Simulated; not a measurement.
# V_Ga-H1 in GaP (F-43m), charge −2, part 2 of 2

Wanted: the geometry of V_Ga-H1 at charge −2 in GaP (F-43m), and the states that it brings. We take a cell of 64 host atoms with 1 Ga taken out and 1 H put in.

Plane-wave PAW DFT, PBE; relaxation and single points of a defect supercell at fixed charge in a uniform background.

So far. Step 2 (Relaxation, PBE): Neighbours of the added atoms: H64: P8 1.42, P46 2.82, P53 2.82 Å.

## Step 3: Single point

Level of this step: plane-wave PAW DFT, PBE; single point of a charged defect supercell on the structure relaxed with PBE.

Defect states can disperse in a cell of this size, so the energy is taken again at a 2×2×2 shifted mesh, on the relaxed structure. This run also reports how far each state near the gap is spread.

The sampling is now a 2×2×2 shifted mesh.

File qm2.point/input.yaml:

```yaml
crystal:
  checkpoint: "../qm2.relax_smeared.run"
  host: checkpoint
total_charge: -2
basis:
  ecutwfc: 420
  xc_grid: 2
hamiltonian:
  xc: pbe
kpoints:
  mp_grid: { grid: [2, 2, 2], shift: [0.5, 0.5, 0.5] }
scf:
  occupations: { method: fermi_dirac, width: 0.01 }
  max_iter: 80
output:
  forces: true
  eigenvalues: true
  charged_corrections:
    epsilon: 10.63
    static_epsilon: 12.86
    defect_position: [0.5, 0.5, 0.5]
  eigenstates: { localisation: true }
  populations: true
checkpoint:
  read: "../qm2.relax_smeared.run"
  write: "../qm2.point.run"
  compress: false
  write_wavefunctions: false
  write_every: 100000
```

Launch:

```console
$ dft run input.yaml --threads 4 --pin off --max-ram 7536MiB --backend cpu --events-out ev --progress --plain --runs-dir out
```

Numbers of over 12 decimals in the logs are rounded to 6 here.

What it wrote:

```text
[...]
crystal.checkpoint: the structure is that of <dir>, a `relax` run, at its step 5: its result, under pbe at a charge of -2 e; 64 atoms read, 0 with a starting moment; crystal.structure_sha256 for this input is
[...]
Crystal: 64 atoms, lattice volume = 1335.349 Å³
Basis set: ecut = 420 eV, 26001 PW (Γ), exchange–correlation on 150×150×150 points (8 copies of the dense FFT grid, shifted against one another)
Bands: 347, of which v1, the nominal top of the filled ones, is band 283 counted from 1 (282 counted from 0)
Symmetry: 1 space group operations
[...]
k-points: 4 of 8 (time reversal used)
[...]
iter 1 solved again at ethr=2.52e-5 eV; its pass at ethr=3.10e-3 eV (dr2=1.42e-1 eV) is discarded
[...]
SCF iter   8: F=-141482.118066 eV  HF=-141482.118066 eV  |F-HF|=9.60e-10  |Δ(HF+E_count)|=   3.17e-7  Δρ=1.47e-6  dr2=3.41e-8  ethr=1.77e-11  ⟨swp⟩=7.0  Hψ=6032  notcnv=0
SCF 1 converged in 8 iterations: F = -141482.118066 eV  dr2 = 3.41e-8
[...]
SCF converged after 8 iterations
Free energy (F): -141482.118066 eV
[...]
Internal energy: -141482.118066 eV  (E = F + TS)
E sigma→0 (E₀):  -141482.118066 eV
Fermi energy:    7.472963 eV
[...]
--- Forces (eV/Å), atoms counted from 1 ---
  atom   1  Ga    -0.00084344    -0.00092232     0.00175450
  atom   2  Ga     0.01163642    -0.00066582     0.00203412
  [... 5 atoms left out ...]
  atom   8  P     -0.02487689    -0.02425791     0.02431654
  [... 18 atoms left out ...]
  atom  27  Ga    -0.02085235     0.02236987     0.00326316
  atom  28  Ga    -0.02153480    -0.00237136    -0.02129546
  [... 2 atoms left out ...]
  atom  31  P      0.15204811    -0.10333456     0.10249470
  [... 14 atoms left out ...]
  atom  46  P     -0.10334076    -0.10285524    -0.14967865
  [... 6 atoms left out ...]
  atom  53  P     -0.09903960     0.15034797     0.10125597
  [... 3 atoms left out ...]
  atom  57  Ga    -0.00239313     0.01617775    -0.01435852
  atom  58  Ga     0.01506990     0.01556319     0.00121354
  atom  59  Ga     0.01241945    -0.00195033    -0.01446105
  [... 4 atoms left out ...]
  atom  64  H      0.11486240     0.11477387    -0.11655475
  max |Σ_I F_I| component: 2.42e-6 eV/Å
--- Charged-cell corrections in eV (Makov–Payne, q = -2.000 e, ε = 10.630 of the electrons, 12.860 with the ions) ---
[...]
E_corr1          = +0.698053  (monopole, q²α_M/2εL)
  F Makov-Payne    = n/a  (the rows are of the electrons' constant alone; dft place-levels tells what screens the charge)
[...]
--- Band table (eV) ---
[...]
[... further k-points left out ...]
--- Löwdin populations: 64 sites ---
  site symbol       q [e]
     0     Ga     12.9681
     1     Ga     12.9702
  [... 5 atoms left out ...]
     7      P      4.9142
  [... 18 atoms left out ...]
    26     Ga     12.9770
    27     Ga     12.9770
  [... 2 atoms left out ...]
    30      P      5.1498
  [... 14 atoms left out ...]
    45      P      5.1499
  [... 6 atoms left out ...]
    52      P      5.1498
  [... 3 atoms left out ...]
    56     Ga     12.9682
    57     Ga     12.9682
    58     Ga     12.9682
  [... 4 atoms left out ...]
    63      H      0.9356
  spilling = 0.002956 (of n_electrons = 566.000000)
```

Run time: 3.1 min. Hardware: 4 threads of Arm Neoverse V1, shared host; peak memory 4.7 GiB; 12 min of CPU time.

In the SCF lines HF is the Harris–Foulkes energy and dr2 the Hartree energy of the density residual, in eV; the loop may stop once dr2 is under the threshold and the program's other checks hold. Hψ counts applications of the Hamiltonian.

Under PBE at a 2×2×2 shifted mesh the largest force component on this structure is 0.15 eV/Å, so it isn't at rest in these settings.

From eigenstates.tsv, first k-point; energies on the run's zero. The participation number counts the atoms that a state is spread over, of 64; bands count from 0.

```tsv
spin	band	energy (eV)	occupation	participation	largest share on	share
both	277	5.708	2.00	37.9	P22	0.06
both	278	5.888	2.00	43.5	P16	0.05
both	279	6.144	2.00	42.9	P60	0.05
both	280	6.144	2.00	42.9	P61	0.05
both	281	6.714	2.00	9.9	P53	0.25
both	282	6.715	2.00	9.8	P31	0.27
both	283	8.223	0.00	61.1	Ga1	0.02
both	284	8.434	0.00	56.9	P8	0.03
both	285	8.460	0.00	60.9	Ga3	0.02
both	286	8.460	0.00	60.9	Ga4	0.02
both	287	8.789	0.00	58.0	Ga1	0.03
```

Under PBE at the first k-point of a 2×2×2 shifted mesh, the highest filled state is spread over 10 of 64 atoms, and the lowest empty one, 1.51 eV above it, is spread over 61 of 64 atoms.

Valence electrons by atom (Löwdin), nearest atoms first, with the excess over far atoms of the same element, which can also hold differences between inequivalent host sites (the log counts sites from 0):

```tsv
atom	distance from the centre (Å)	electrons	excess
H64	1.15	0.936	-
P31	2.23	5.150	0.116
P53	2.23	5.150	0.115
P46	2.23	5.150	0.116
P8	2.57	4.914	-0.120
Ga57	3.81	12.968	-0.001
Ga59	3.81	12.968	-0.001
Ga58	3.81	12.968	-0.001
```

From the caveats of place-levels on the PBE run of this state at a 2×2×2 shifted mesh, each cut to its opening words:

- charge −2: it parts from the run at its places by a charge that spreads by about 3 Å along one vector (1.9 Å or more is wide), by its potential at epsilon 10.63, taken [...]
- charge −2: its displacements don't fall off away from the defect: farther atoms stand 0.013 Å off the host's places

## Step 4: Summary of results

- charge: −2
- total moment: none, the run has no spin polarisation
- energy gained in the first finished relaxation of this state as set up: 1.33 eV, from the start as set up
- largest displacement from the places given at the start: 0.21 Å
- atoms nearest to the centre: H 1.15, P 2.23, P 2.23, P 2.23, P 2.57, Ga 3.81, Ga 3.81, Ga 3.81, Ga 3.82, Ga 3.83, Ga 3.83, Ga 3.83, Ga 3.83, Ga 3.83 Å
- highest filled state at the first k-point: spread over 10 of 64 atoms
- lowest empty state at the first k-point: 1.51 eV above it, spread over 61 of 64 atoms

In words: At charge −2 the cell relaxes by 1.33 eV from its start (a figure that depends in part on that start) in its first finished relaxation; after the last one (PBE) atoms stand up to 0.21 Å from the places given at the start; at the first k-point the highest filled state is spread over 10 of 64 atoms and the lowest empty one lies 1.51 eV above it. place-levels (PBE) holds charge −2 at 0 μB, and puts (0/−2) at 0.37 eV above the valence top, with a gap of 1.58 eV. The energy fell by 1.335 eV from the randomly displaced start; against the sites as typed, H64 ends farthest off, by 0.21 Å, once the mean shift is taken out. Against a neutral run at the same places, place-levels reads the difference in charge as wide (2.99 Å where it is widest against the cell, wide from 1.91 Å); the carrier so read can be that of either run. Keep in mind: PBE makes the gap too small and tends to spread out bound carriers; force components of up to 0.15 eV/Å remain in a run at the final settings.

[Logs are printed without paths, hosts, clocks, repeated set-up lines and the standing remarks that a program may print on its own settings, such as how far it seeks lower states.]

[Hosts, paths, dates, database ids (printed as entryN), source tags and the programs' standing remarks are cut or masked in the printed files.]

[A defect's name tells the site on which it was built; relaxed atoms can leave that site.]

[For some hosts the program warned that the k-mesh of the response run may be too coarse for force constants and the static dielectric constant; such warnings are not shown here.]
